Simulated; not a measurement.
# CmPt2: valence-band photoemission, part 3 of 4

Wanted: projected DOS of CmPt2, weighted into photoemission and X-ray emission spectra, at several levels of theory.

DFT, PBE, plane-wave PAW, default files, scalar-relativistic (the session's first sound run).

So far, magnetization (μB): step 2 (self-consistent run, DOS and bands, PBE) 13.9; step 3 (with spin–orbit coupling, PBE spin-orbit) 13.3.

In doubt: an open 5f shell, unless half filled, can sit in one of many states, so energies may not be the lowest and differences between runs may mislead.

### Step 4. Antiparallel moments

This step: DFT, PBE, plane-wave PAW, default files, scalar-relativistic.

The spectrum can hang on the magnetic order, so an antiparallel start is tried.

File input.yaml:

```yaml
crystal:
  lattice:
    - [0.0, 3.8125, 3.8125]
    - [3.8125, 0.0, 3.8125]
    - [3.8125, 3.8125, 0.0]
  atoms:
    - { symbol: Cm, position: [0.75, 0.75, 0.75], spin: 7.0 }
    - { symbol: Cm, position: [0.5, 0.5, 0.5], spin: -7.0 }
    - { symbol: Pt, position: [0.125, 0.625, 0.125] }
    - { symbol: Pt, position: [0.125, 0.125, 0.625] }
    - { symbol: Pt, position: [0.625, 0.125, 0.125] }
    - { symbol: Pt, position: [0.125, 0.125, 0.125] }
magnetization:
  spin_polarized: true
kpoints:
  mp_grid: { grid: [8, 8, 8] }
  band_path:
    path:
      - [[0.0, 0.0, 0.0], [0.5, 0.0, 0.5], [0.625, 0.25, 0.625]]
      - [[0.375, 0.375, 0.75], [0.0, 0.0, 0.0], [0.5, 0.5, 0.5], [0.5, 0.25, 0.75], [0.5, 0.0, 0.5]]
    npoints: 15
scf:
  occupations: { method: fermi_dirac, width: 0.05 }
  n_extra_bands: 16
hamiltonian:
  xc: pbe
  pseudopotentials: { kind: paw }
output:
  forces: true
  stress: true
  dos:
    projected: true
    de: 0.05
    e_range: [-28, 12]
    nscf_kmesh: { grid: [14, 14, 14] }
  fatbands: true
```

Run with:

```sh
dft run input.yaml --threads 4 --pin off --max-ram 12288MiB --backend cpu --events-out ev --progress --plain --runs-dir out
```

Numbers of over 12 decimals in the logs are rounded to 6 here.

The program printed:

```text
[...]
Crystal: 6 atoms, lattice volume = 110.831 Å³
Basis set: ecut = 420 eV, 2109 PW (Γ), exchange–correlation on 80×80×80 points (8 copies of the dense FFT grid, shifted against one another)
Bands: 70, of which v1, the nominal top of the filled ones, is band 54 counted from 1 (53 counted from 0)
Symmetry: 24 space group operations
[...]
k-points: 29 of 512 (time reversal used)
[...]
Starting moments: Σ|m| = 14 μB on 2 of 6 sites
Starting magnetic order: antiferromagnet; an inversion exchanges its spin sublattices: spin-degenerate at every k-point
[...]
SCF iter   1: F=—  HF=-82503.049394 eV  |F-HF|=—  |Δ(HF+E_count)|=         —  Δρ=1.20e-1 (↑1.20e-1 ↓1.20e-1)  dr2=1.45e2  dr2_m=1.79e-1  M=0.000 μB ∫|m|=13.636 μB  β_m=0.30  ethr=3.10e-3  ⟨swp⟩=3.9  Hψ=11769  notcnv=0  defer=1
[...]
SCF iter  12: F=-82486.695491 eV  HF=-82486.695491 eV  |F-HF|=7.67e-8  |Δ(HF+E_count)|=   2.40e-8  Δρ=4.75e-6 (↑2.99e-6 ↓4.75e-6)  dr2=9.63e-8  dr2_m=1.29e-9  M=-0.000 μB ∫|m|=13.664 μB  ethr=6.51e-11  ⟨swp⟩=8.3  Hψ=13915  notcnv=0
SCF 1 converged in 12 iterations: F = -82486.695491 eV  dr2 = 9.63e-8
[...]
SCF converged after 12 iterations
Magnetization: -0.0000 μB (54.0000 up, 54.0000 down)
Absolute magnetization: 13.6675 μB (∫|ρ↑−ρ↓|, with the PAW one-centre terms)
[...]
Per-site moments (μB) at R_I (Å): [(6.654293, 1.303978), (-6.654318, 1.303978), (3.1042298822237366e-6, 1.112036), (3.104229882440955e-6, 1.112036), (3.104229882284519e-6, 1.112036), (3.1042298819442373e-6, 1.112036)]
Free energy (F): -82486.695491 eV
[...]
Internal energy: -82486.675560 eV  (E = F + TS)
E sigma→0 (E₀):  -82486.685525 eV
Entropy (-TS):   -0.019930 eV (-3.322 meV/atom)
Fermi energy:    21.477529 eV
[...]
--- Stress (GPa, compression-positive) ---
        8.127960      -0.000000       0.000000
        0.000000       8.127960      -0.000000
        0.000000      -0.000000       8.127960
  P = ⅓ Tr σ = 8.1280 GPa (81.280 kbar)
--- Band table (eV; the first three rows and the last of 58) ---
  k-point 0 ↑: bands = [... 50 lower, 20.3828, 21.5814, 21.5814, 21.5814, 21.5869, 22.0211, 22.0211, 22.0211, ... 12 higher]
  k-point 1 ↑: bands = [... 50 lower, 20.5451, 20.9585, 21.2911, 21.2911, 21.4228, 22.0210, 22.3827, 22.3827, ... 12 higher]
  k-point 2 ↑: bands = [... 50 lower, 20.1679, 20.1679, 21.3036, 21.6513, 21.6513, 22.0208, 22.4424, 22.5539, ... 12 higher]
  k-point 28 ↓: bands = [... 50 lower, 19.5066, 20.1859, 20.2997, 21.3558, 21.3714, 22.3286, 22.3500, 22.5002, ... 12 higher]
```

It took 38 s on 4 threads of Intel Xeon Platinum 8559C (Emerald Rapids), shared host; peak memory 1.1 GiB; 2.5 min of CPU time.

Numbers from this step:

- free energy: -82486.6955 eV
- energy at zero smearing: -82486.6855 eV
- smearing term TS: 0.01993 eV
- Fermi energy: 21.48 eV
- absolute magnetization: 13.67 μB
- site moments: 6.654, -6.654, 3.10e-6, 3.10e-6, 3.10e-6, 3.10e-6 μB
- symmetry operations: 24
- pressure: 8.128 GPa
- share of occupied states in no projected shell: 0.008 of the occupied states in the window
- DOS at the Fermi level: 2.184 states/eV/cell

The electronic bands at the labelled points (eV, zero at the Fermi level; # counts the bands kept):

| point | up #28 | up #29 | up #30 | up #31 | down #28 | down #29 | down #30 | down #31 |
| --- | --- | --- | --- | --- | --- | --- | --- | --- |
| Γ | 0.09 | 0.09 | 0.09 | 0.10 | 0.09 | 0.09 | 0.09 | 0.10 |
| 0.47 of the way | -1.06 | -1.05 | -0.75 | 0.17 | -1.06 | -1.05 | -0.75 | 0.17 |
| X | -1.74 | -1.74 | -0.30 | -0.17 | -1.74 | -1.74 | -0.30 | -0.17 |
| 0.47 of the way | -1.71 | -1.53 | -0.27 | -0.10 | -1.71 | -1.53 | -0.27 | -0.10 |
| U | -1.58 | -1.21 | -0.38 | 0.24 | -1.58 | -1.21 | -0.38 | 0.24 |
| jump to K | -1.58 | -1.21 | -0.38 | 0.24 | -1.58 | -1.21 | -0.38 | 0.24 |
| 0.53 of the way | -1.01 | -0.80 | -0.35 | 0.30 | -1.01 | -0.80 | -0.35 | 0.30 |
| Γ | 0.09 | 0.09 | 0.09 | 0.10 | 0.09 | 0.09 | 0.09 | 0.10 |
| 0.47 of the way | -1.26 | -0.19 | 0.11 | 0.11 | -1.26 | -0.19 | 0.11 | 0.11 |
| L | -1.55 | 0.03 | 0.41 | 0.41 | -1.55 | 0.03 | 0.41 | 0.41 |
| 0.47 of the way | -1.54 | -0.55 | -0.25 | 0.49 | -1.54 | -0.55 | -0.25 | 0.49 |
| W | -1.30 | -1.19 | -0.13 | -0.12 | -1.30 | -1.19 | -0.13 | -0.12 |
| 0.53 of the way | -1.53 | -1.49 | -0.18 | -0.13 | -1.53 | -1.49 | -0.18 | -0.13 |
| X | -1.74 | -1.74 | -0.30 | -0.17 | -1.74 | -1.74 | -0.30 | -0.17 |

Of the projections kept (Cm s, Cm d, Cm f, Pt s, Pt d, not projected), the largest for each band there; the rest of the weight can lie on other orbitals:

| point | up #28 | up #29 | up #30 | up #31 | down #28 | down #29 | down #30 | down #31 |
| --- | --- | --- | --- | --- | --- | --- | --- | --- |
| Γ | Cm d 0.77 | Cm d 0.77 | Cm d 0.77 | not projected 0.41 | Cm d 0.77 | Cm d 0.77 | Cm d 0.77 | not projected 0.41 |
| X | Pt d 0.87 | Pt d 0.97 | Cm d 0.39 | Cm d 0.30 | Pt d 0.87 | Pt d 0.97 | Cm d 0.39 | Cm d 0.30 |
| U | Pt d 0.95 | Pt d 0.95 | Pt d 0.63 | Cm f 0.28 | Pt d 0.95 | Pt d 0.95 | Pt d 0.63 | Cm f 0.28 |
| K | Pt d 0.95 | Pt d 0.95 | Pt d 0.63 | Cm f 0.28 | Pt d 0.95 | Pt d 0.95 | Pt d 0.63 | Cm f 0.28 |
| Γ | Cm d 0.77 | Cm d 0.77 | Cm d 0.77 | not projected 0.41 | Cm d 0.77 | Cm d 0.77 | Cm d 0.77 | not projected 0.41 |
| L | Pt d 0.96 | Cm f 0.44 | Cm f 0.44 | Cm f 0.44 | Pt d 0.96 | Cm f 0.44 | Cm f 0.44 | Cm f 0.44 |

The two runs compared:

| quantity | this run | base run | difference |
| --- | --- | --- | --- |
| DOS at the Fermi level (states/eV/cell) | 2.1844 | 2.3837 | -0.199 |

Of the bands kept, 8 cross the Fermi level on this path, both spins counted.

### Step 5. With a Hubbard U

This step: DFT, PBE+U, plane-wave PAW, default files, scalar-relativistic.

Semilocal functionals spread d and f electrons too much; a Hubbard U localises them.

input.yaml, as its differences from that of step 4:

```diff
@@ -7,3 +7,3 @@
     - { symbol: Cm, position: [0.75, 0.75, 0.75], spin: 7.0 }
-    - { symbol: Cm, position: [0.5, 0.5, 0.5], spin: -7.0 }
+    - { symbol: Cm, position: [0.5, 0.5, 0.5], spin: 7.0 }
     - { symbol: Pt, position: [0.125, 0.625, 0.125] }
@@ -27,2 +27,3 @@
   pseudopotentials: { kind: paw }
+  hubbard: [{ species: Cm, l: f, u_eff: 6 }]
 output:
```

The program printed:

```text
[...]
Pt: projections on atomic orbitals take those of the free atom [Kr 4d10 4f14] 5s2 5p6 5d9 6s1, of charge +0.00 (hamiltonian.pseudopotentials.projection_atoms); the dataset's partial waves leave at most 9.1e-5 of an orbital's norm unspanned inside its sphere
[...]
Crystal: 6 atoms, lattice volume = 110.831 Å³
Basis set: ecut = 420 eV, 2109 PW (Γ), exchange–correlation on 80×80×80 points (8 copies of the dense FFT grid, shifted against one another)
Bands: 70, of which v1, the nominal top of the filled ones, is band 54 counted from 1 (53 counted from 0)
Symmetry: 48 space group operations
[...]
k-points: 29 of 512
[...]
Starting moments: Σ|m| = 14 μB on 2 of 6 sites
[...]
SCF iter   1: F=—  HF=-82501.359232 eV  |F-HF|=—  |Δ(HF+E_count)|=         —  Δρ=1.18e-1 (↑1.18e-1 ↓1.08e-1)  dr2=1.24e2  dr2_m=1.08e-1  M=14.177 μB ∫|m|=14.960 μB  β_m=0.30  ethr=3.10e-3  ⟨swp⟩=4.1  Hψ=11623  notcnv=0
[...]
SCF iter  12: F=-82485.634477 eV  HF=-82485.634477 eV  |F-HF|=4.95e-10  |Δ(HF+E_count)|=  1.31e-10  Δρ=4.33e-7 (↑4.33e-7 ↓4.29e-7)  dr2=7.04e-10  dr2_m=5.38e-11  M=14.233 μB ∫|m|=14.727 μB  ethr=4.19e-12  ⟨swp⟩=6.9  Hψ=13733  notcnv=0
SCF 1 converged in 12 iterations: F = -82485.634477 eV  dr2 = 7.04e-10
[...]
SCF converged after 12 iterations
Magnetization: 14.2326 μB (61.1163 up, 46.8837 down)
Absolute magnetization: 14.7266 μB (∫|ρ↑−ρ↓|, with the PAW one-centre terms)
[...]
Per-site moments (μB) at R_I (Å): [(6.973140, 1.303978), (6.973140, 1.303978), (-0.058808, 1.112036), (-0.058808, 1.112036), (-0.058808, 1.112036), (-0.058808, 1.112036)]
Free energy (F): -82485.634477 eV
[...]
Internal energy: -82485.608846 eV  (E = F + TS)
E sigma→0 (E₀):  -82485.621662 eV
Entropy (-TS):   -0.025631 eV (-4.272 meV/atom)
Fermi energy:    21.612549 eV
[...]
--- Stress (GPa, compression-positive) ---
       11.571702      -0.000000       0.000000
        0.000000      11.571702      -0.000000
       -0.000000       0.000000      11.571702
  P = ⅓ Tr σ = 11.5717 GPa (115.717 kbar)
--- Band table (eV; the first three rows and the last of 58) ---
  k-point 0 ↑: bands = [... 50 lower, 19.5758, 19.7361, 19.7361, 19.7529, 19.7529, 19.7529, 19.9770, 19.9770, ... 12 higher]
  k-point 1 ↑: bands = [... 50 lower, 19.3915, 19.5262, 19.5262, 19.7329, 19.7329, 19.7528, 20.3801, 20.3801, ... 12 higher]
  k-point 2 ↑: bands = [... 50 lower, 18.9011, 19.0683, 19.0683, 19.6268, 19.7524, 19.7585, 19.7585, 20.2211, ... 12 higher]
  k-point 28 ↓: bands = [... 50 lower, 24.0872, 24.0872, 24.6732, 24.6732, 24.7672, 24.7672, 24.9805, 24.9805, ... 12 higher]
Occupation matrices written to <dir>
```

It took 23 s on 4 threads; peak memory 1.4 GiB; 85 s of CPU time.

This step gave:

```yaml
free_energy: -82485.6345 eV
energy_at_zero_smearing: -82485.6217 eV
smearing_term_ts: 0.02563 eV
fermi_energy: 21.61 eV
magnetization: 14.23 μB
absolute_magnetization: 14.73 μB
site_moments: 6.973, 6.973, -0.05881, -0.05881, -0.05881, -0.05881 μB
symmetry_operations: 48
pressure: 11.57 GPa
share_of_occupied_states_in_no_projected_shell: 0.0079 of the occupied states in the window
dos_at_the_fermi_level: 2.393 states/eV/cell
```

The electronic bands at the labelled points (eV, zero at the Fermi level; # counts the bands kept):

| point | up #35 | up #36 | up #37 | up #38 | down #21 | down #22 | down #23 | down #24 |
| --- | --- | --- | --- | --- | --- | --- | --- | --- |
| Γ | -0.34 | -0.34 | -0.34 | 0.57 | 0.24 | 0.24 | 0.24 | 0.40 |
| 0.47 of the way | -1.06 | -1.06 | -1.03 | -0.28 | -1.09 | -1.08 | -0.65 | 0.38 |
| X | -1.76 | -1.76 | -0.45 | -0.45 | -1.78 | -1.78 | -0.05 | -0.05 |
| 0.47 of the way | -1.70 | -1.51 | -0.42 | -0.31 | -1.74 | -1.56 | -0.11 | 0.10 |
| U | -1.55 | -1.18 | -0.44 | 0.13 | -1.63 | -1.24 | -0.33 | 0.53 |
| jump to K | -1.55 | -1.18 | -0.44 | 0.13 | -1.63 | -1.24 | -0.33 | 0.53 |
| 0.53 of the way | -1.10 | -1.06 | -0.42 | 0.37 | -1.01 | -0.77 | -0.33 | 0.66 |
| Γ | -0.34 | -0.34 | -0.34 | 0.57 | 0.24 | 0.24 | 0.24 | 0.40 |
| 0.47 of the way | -1.37 | -0.40 | 0.00 | 0.00 | -1.25 | -0.07 | 0.35 | 0.35 |
| L | -1.52 | 0.32 | 0.32 | 0.54 | -1.60 | 0.30 | 0.52 | 0.82 |
| 0.47 of the way | -1.51 | -0.54 | -0.18 | 0.60 | -1.58 | -0.56 | -0.20 | 0.85 |
| W | -1.20 | -1.20 | -0.21 | -0.21 | -1.29 | -1.29 | -0.04 | -0.04 |
| 0.53 of the way | -1.49 | -1.49 | -0.31 | -0.31 | -1.55 | -1.55 | 0.00 | 0.00 |
| X | -1.76 | -1.76 | -0.45 | -0.45 | -1.78 | -1.78 | -0.05 | -0.05 |

Of the projections kept (Cm s, Cm d, Cm f, Pt s, Pt d, not projected), the largest for each band there; the rest of the weight can lie on other orbitals:

| point | up #35 | up #36 | up #37 | up #38 | down #21 | down #22 | down #23 | down #24 |
| --- | --- | --- | --- | --- | --- | --- | --- | --- |
| Γ | Cm d 0.83 | Cm d 0.83 | Cm d 0.83 | Pt d 1.00 | Cm d 0.78 | Cm d 0.78 | Cm d 0.78 | not projected 0.68 |
| X | Pt d 0.97 | Pt d 0.97 | Cm d 0.38 | Cm d 0.38 | Pt d 0.98 | Pt d 0.98 | Cm d 0.38 | Cm d 0.38 |
| U | Pt d 0.99 | Pt d 0.97 | Pt d 0.70 | Cm d 0.33 | Pt d 0.99 | Pt d 0.97 | Pt d 0.64 | Cm s 0.35 |
| K | Pt d 0.99 | Pt d 0.97 | Pt d 0.70 | Cm d 0.33 | Pt d 0.99 | Pt d 0.97 | Pt d 0.64 | Cm s 0.35 |
| Γ | Cm d 0.83 | Cm d 0.83 | Cm d 0.83 | Pt d 1.00 | Cm d 0.78 | Cm d 0.78 | Cm d 0.78 | not projected 0.68 |
| L | Pt d 0.99 | Cm d 0.82 | Cm d 0.82 | Cm s 0.46 | Pt d 0.99 | Cm s 0.45 | Pt d 1.00 | Cm d 0.70 |

This run's widths, added to any smearing of the DOS itself: Gaussian 0.15 eV, Lorentzian 0.05 eV. Intensity against binding energy, zero at the Fermi level; values in % of the maximum within 13 eV:

| binding energy (eV) | 21.2 eV | 60 eV | 1486.7 eV | 2984.3 eV | 5950 eV |
| --- | --- | --- | --- | --- | --- |
| -1 | 0.234 | 0.0569 | 0.0534 | 0.0781 | 0.119 |
| 0 | 7.93 | 1.42 | 1.38 | 2.15 | 3.49 |
| 1 | 18.3 | 3.76 | 3.48 | 5.39 | 8.54 |
| 2 | 80.1 | 18.1 | 16.4 | 25.2 | 39.3 |
| 3 | 53.6 | 11.6 | 10.7 | 16.4 | 25.9 |
| 4 | 55.0 | 12.1 | 11.2 | 17.1 | 26.8 |
| 5 | 64.4 | 15.3 | 14.1 | 21.1 | 32.5 |
| 6 | 25.5 | 10.1 | 9.88 | 12.5 | 17.2 |
| 7 | 8.75 | 9.30 | 9.29 | 10.1 | 11.5 |
| 8 | 2.10 | 0.665 | 0.699 | 0.997 | 1.63 |
| 9 | 0.418 | 0.164 | 0.180 | 0.250 | 0.415 |
| 10 | 0.0837 | 0.0542 | 0.0535 | 0.0627 | 0.0801 |
| 11 | 0.0567 | 0.0345 | 0.0339 | 0.0406 | 0.0538 |
| 12 | - | 0.0244 | 0.0240 | 0.0296 | 0.0411 |
| 13 | - | 0.0186 | 0.0184 | 0.0235 | 0.0348 |
| 14 | - | 0.0151 | 0.0151 | 0.0202 | 0.0325 |
| 15 | - | 0.0132 | 0.0134 | 0.0192 | 0.0343 |
| 16 | - | 0.0129 | 0.0134 | 0.0210 | 0.0425 |
| 17 | - | 0.0153 | 0.0166 | 0.0293 | 0.0674 |
| 18 | - | 0.0309 | 0.0354 | 0.0708 | 0.181 |
| 19 | - | 5.78 | 6.84 | 14.8 | 39.9 |
| 20 | - | 4.25 | 5.04 | 10.8 | 29.2 |
| 21 | - | 0.0577 | 0.0675 | 0.142 | 0.378 |
| 22 | - | 3.58 | 4.24 | 9.16 | 24.8 |
| 23 | - | 0.139 | 0.164 | 0.350 | 0.942 |
| 24 | - | 0.0179 | 0.0207 | 0.0421 | 0.109 |

Maxima picked by a test of local sharpness, so broad peaks and shoulders can be missing; peaks within 0.45 eV of a curve's cut are left out. Valence peaks, by row, the first 40 of 67 rows:

| photon energy (eV) | binding energy (eV) | height (% of the maximum within 13 eV) | main shell | its share (%) |
| --- | --- | --- | --- | --- |
| 21.2 | 6.55 | 28.2 | Pt 5d | 48.02 |
| 21.2 | 6.3 | 27.39 | Pt 5d | 56.05 |
| 21.2 | 5.35 | 50.23 | Pt 5d | 89.81 |
| 21.2 | 4.95 | 67.8 | Pt 5d | 93.86 |
| 21.2 | 4.7 | 63.42 | Pt 5d | 95.16 |
| 21.2 | 4.3 | 79.65 | Pt 5d | 92.3 |
| 21.2 | 3.5 | 66.35 | Pt 5d | 90.18 |
| 21.2 | 3.15 | 64.15 | Pt 5d | 91.32 |
| 21.2 | 2.15 | 100 | Pt 5d | 95.08 |
| 21.2 | 1.55 | 55.03 | Pt 5d | 96.15 |
| 21.2 | 0.45 | 31.44 | Pt 5d | 78.38 |
| 60 | 22.6 | 6.997 | Cm 6p | 96.8 |
| 60 | 21.8 | 6.757 | Cm 6p | 97.95 |
| 60 | 19.9 | 6.228 | Cm 6p | 95.72 |
| 60 | 19 | 6.55 | Cm 6p | 97.23 |
| 60 | 6.55 | 100 | Cm 5f | 96.8 |
| 60 | 5.4 | 13.27 | Pt 5d | 76.4 |
| 60 | 4.95 | 16.04 | Pt 5d | 90.3 |
| 60 | 4.7 | 15.08 | Pt 5d | 91.14 |
| 60 | 4.35 | 18.08 | Pt 5d | 92.73 |
| 60 | 3.5 | 14.53 | Pt 5d | 93.77 |
| 60 | 3.15 | 14.07 | Pt 5d | 94.77 |
| 60 | 2.15 | 22.54 | Pt 5d | 96.06 |
| 60 | 1.55 | 12.34 | Pt 5d | 97.64 |
| 60 | 0.45 | 6.196 | Pt 5d | 90.56 |
| 1487 | 22.6 | 8.295 | Cm 6p | 97.03 |
| 1487 | 21.8 | 8.009 | Cm 6p | 98.2 |
| 1487 | 19.9 | 7.373 | Cm 6p | 96.07 |
| 1487 | 19 | 7.755 | Cm 6p | 97.58 |
| 1487 | 6.55 | 100 | Cm 5f | 97.01 |
| 1487 | 5.4 | 12.46 | Pt 5d | 73.13 |
| 1487 | 4.95 | 14.74 | Pt 5d | 88.38 |
| 1487 | 4.7 | 13.79 | Pt 5d | 89.56 |
| 1487 | 4.35 | 16.57 | Pt 5d | 90.94 |
| 1487 | 3.5 | 13.38 | Pt 5d | 91.49 |
| 1487 | 3.15 | 12.91 | Pt 5d | 92.88 |
| 1487 | 2.15 | 20.5 | Pt 5d | 94.92 |
| 1487 | 1.55 | 11.19 | Pt 5d | 96.8 |
| 1487 | 0.45 | 5.828 | Pt 5d | 86.55 |
| 2984 | 22.6 | 17.88 | Cm 6p | 97.74 |

Spectra as before, but with a recipe of its own (widths, and in some runs the light), which changes peak heights and what is resolved: Gaussian 0.15 eV, Lorentzian 0.05 eV plus 0 times the binding energy, unpolarised light, analyser at 45°, Fermi edge at 77 K; some photon energies differ too.

The two runs compared:

| quantity | this run | base run | difference |
| --- | --- | --- | --- |
| DOS at the Fermi level (states/eV/cell) | 2.3929 | 2.3837 | 0.00920 |

[end of part 3 of 4]

[Logs are printed without paths, hosts, clocks, repeated set-up lines and the standing remarks that a program may print on its own settings, such as how far it seeks lower states.]

[Hosts, paths, dates, database ids (printed as entryN), source tags and the programs' standing remarks are cut or masked in the printed files.]

[Maps of the electrostatic potential energy from the program leave out the sawtooth potential of an applied field or a dipole correction, so their vacuum need not be flat; work functions include it.]

[Peak lists hold at most the 14 tallest peaks of each spectrum; further lines can be left out.]
